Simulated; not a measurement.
# Sensitivity of the G0W0 gap of Ta3N5 (Cmcm)

A base run on Ta3N5 (Cmcm), then changed inputs.

Program: an electronic-structure code. Level of theory: G0W0 on LDA, plane waves, PAW; PAW set soft_1. Results are calculated unless marked as measured.

Most raw output is cut from this account.

**1. The structure**

The structure is orthorhombic, space group Cmcm (No. 63). The conventional cell has a = 3.886 Å, b = 10.212 Å, c = 10.262 Å, α = 90.00°, β = 90.00°, γ = 90.00°. Nearest to Ta lie 6 N at 2.04 to 2.14 Å. Ta has 6 N at 1.96 to 2.24 Å nearest. N has 4 Ta at 2.06 to 2.22 Å nearest. N has 3 Ta at 1.96 to 2.04 Å nearest. Nearest to N lie 4 Ta at 2.03 to 2.24 Å. Farther neighbours and most contacts between anions are not listed.

Coordinates:

```xyz
16
Lattice="1.9431 -5.1059 0.0000 1.9431 5.1059 0.0000 0.0000 0.0000 10.2624" Properties=species:S:1:pos:R:3 pbc="T T T"
Ta    1.9431   -3.0932    2.5656
Ta    1.9431    3.0932    7.6968
Ta    1.9431   -3.7319    5.7373
Ta    1.9431    3.7319    0.6061
Ta    1.9431    3.7319    4.5251
Ta    1.9431   -3.7319    9.6563
N     1.9431    2.6879    2.5656
N     1.9431   -2.6879    7.6968
N     1.9431   -4.6258    1.2263
N     1.9431    4.6258    6.3575
N     1.9431    4.6258    9.0361
N     1.9431   -4.6258    3.9049
N     1.9431   -1.9543    0.7572
N     1.9431    1.9543    5.8884
N     1.9431    1.9543    9.5052
N     1.9431   -1.9543    4.3740
```

The cell and positions come from the Crystallography Open Database and are kept as given unless a step says otherwise. Spin-orbit coupling is left out unless a step names it.

**2. The base run: 4×4×2 mesh, 163 empty bands, screening to 50 eV, PAW set soft_1 files**

G0W0 replaces the xc potential by the self-energy, built once from these orbitals. Only a window of levels is corrected, while the sums run over the empty bands that the input names. This step takes PAW set soft_1 files.

Contents of input.yaml:

```yaml
crystal:
  lattice:
    - [1.9431, -5.1059, 0.0]
    - [1.9431, 5.1059, 0.0]
    - [0.0, 0.0, 10.2624]
  atoms:
    - { symbol: Ta, position: [0.8029, 0.1971, 0.25] }
    - { symbol: Ta, position: [0.1971, 0.8029, 0.75] }
    - { symbol: Ta, position: [0.86545, 0.13455, 0.55906] }
    - { symbol: Ta, position: [0.13455, 0.86545, 0.05906] }
    - { symbol: Ta, position: [0.13455, 0.86545, 0.44094] }
    - { symbol: Ta, position: [0.86545, 0.13455, 0.94094] }
    - { symbol: "N", position: [0.23678, 0.76322, 0.25] }
    - { symbol: "N", position: [0.76322, 0.23678, 0.75] }
    - { symbol: "N", position: [0.95299, 0.04701, 0.11949] }
    - { symbol: "N", position: [0.04701, 0.95299, 0.61949] }
    - { symbol: "N", position: [0.04701, 0.95299, 0.88051] }
    - { symbol: "N", position: [0.95299, 0.04701, 0.38051] }
    - { symbol: "N", position: [0.69138, 0.30862, 0.07378] }
    - { symbol: "N", position: [0.30862, 0.69138, 0.57378] }
    - { symbol: "N", position: [0.30862, 0.69138, 0.92622] }
    - { symbol: "N", position: [0.69138, 0.30862, 0.42622] }
kpoints:
  mp_grid: { grid: [4, 4, 2] }
hamiltonian:
  xc: lda
  pseudopotentials: { kind: paw, paw: { folder: soft_1 }, xc_functional: pbe }
scf:
  occupations: { method: fixed }
gw:
  n_empty_bands: 163
  ecut_chi: 50
  qp_bands: [v4, c4]
  qp_kpoints: band_edges
  screening: { model: contour_deformation }
```

The run is started by

```
$ dft run input.yaml --threads 2 --pin off --max-ram 92160MiB --backend cuda --events-out ev --progress --plain --runs-dir out --devices 1 --max-vram 13GiB
```

Elapsed: 19 s, on 1 × NVIDIA H100 80GB HBM3 (shared by 6 runs) with 2 threads of AMD EPYC 7R13 (Zen 3), shared host; peak memory 1.4 GiB.

Numbers from this step:

```yaml
bands_summed: 227
rpa_eps_infinity_on_this_mesh_eigenvalues: 11.08, 11.09, 14.21
plane_waves_in_the_screening_matrix: 165
q_points_in_the_mesh: 32
g0w0_gap_on_the_mesh: 1.657 eV
k_of_the_valence_top: 0, 0, 0
k_of_the_conduction_bottom: -0.5, -0.5, 0
starting_gap_on_the_mesh: 1.155 eV
z_at_the_valence_top: 0.7597
z_at_the_conduction_bottom: 0.7848
least_direct_g0w0_gap_on_the_computed_points: 1.898 eV
```

The gap on the mesh goes from 1.16 eV to 1.66 eV, a correction of +0.50 eV. Between the two edge states, bare exchange in place of the xc potential would open the gap by 7.80 eV, and correlation takes back 7.30 eV.

**3. Variant: fewer bands**

Changes to input.yaml since step 2:

```diff
@@ -30,4 +30,4 @@
 gw:
-  n_empty_bands: 163
-  ecut_chi: 50
+  n_empty_bands: 154
+  ecut_chi: 60
   qp_bands: [v4, c4]
```

It took 23 s on 1 × NVIDIA H100 80GB HBM3 (shared by 6 runs) with 2 threads; peak memory 1.4 GiB; 28 s of CPU time.

Against the base:

| setting | base | variant |
| --- | --- | --- |
| empty bands | 163 | 154 |
| screening cutoff (eV) | 50 | 60 |

| quantity | variant | base |
| --- | --- | --- |
| starting gap on the mesh | 1.155 | 1.155 |
| G0W0 gap on the mesh | 1.685 | 1.657 |
| least direct G0W0 gap on the computed points | 1.925 | 1.898 |
| Z at the valence top | 0.757 | 0.760 |
| Z at the conduction bottom | 0.784 | 0.785 |

**4. Variant: no symmetry**

Changes to input.yaml since step 3:

```diff
@@ -22,2 +22,3 @@
     - { symbol: "N", position: [0.69138, 0.30862, 0.42622] }
+  symmetry: { detect: false }
 kpoints:
@@ -30,3 +31,3 @@
 gw:
-  n_empty_bands: 154
+  n_empty_bands: 214
   ecut_chi: 60
```

Run time: 38 s. Hardware: 1 × NVIDIA H100 80GB HBM3 (shared by 6 runs) with 2 threads; peak memory 1.7 GiB; 55 s of CPU time.

The G0W0 gap on the mesh is 1.668 eV.

Against the base:

| setting | base | variant |
| --- | --- | --- |
| empty bands | 163 | 214 |
| screening cutoff (eV) | 50 | 60 |
| symmetry detection | - | false |

| quantity | variant | base |
| --- | --- | --- |
| starting gap on the mesh | 1.155 | 1.155 |
| G0W0 gap on the mesh | 1.668 | 1.657 |
| least direct G0W0 gap on the computed points | 1.907 | 1.898 |
| Z at the valence top | 0.757 | 0.760 |
| Z at the conduction bottom | 0.783 | 0.785 |

**5. Outcome**

```json
{
  "base": "1.66 eV, 19 s",
  "fewer bands": "1.68 eV, 23 s",
  "no symmetry": "1.67 eV, 38 s"
}
```

What this shows: Fewer bands: the gap moves by +0.03 eV; such settings are too crude to quote. The variant differs from the base in empty bands and screening cutoff together, so the change can't be laid to one of them. No symmetry: the gap moves by +0.01 eV. The variant differs from the base in empty bands, screening cutoff and symmetry detection together, so the change can't be laid to one of them. Symmetry itself changes the cost, not the physics. All runs here use a coarse mesh and modest cutoffs; they test settings and are not final values. The many-body steps are scalar-relativistic: spin-orbit coupling is not in them.

[Paths, hosts, dates, memory and timing lines, banners, echoed tables and standing remarks are left out of the program output.]

[Logs are printed without paths, hosts, clocks, repeated set-up lines and the standing remarks that a program may print on its own settings, such as how far it seeks lower states.]

[Runs of the session that timed out or met a known fault of the program may be left out.]

[Cells called generated may have been cut or substituted from an entry of the Crystallography Open Database or the Materials Project.]

[Hosts, paths, dates, database ids (printed as entryN), source tags and the programs' standing remarks are cut or masked in the printed files.]
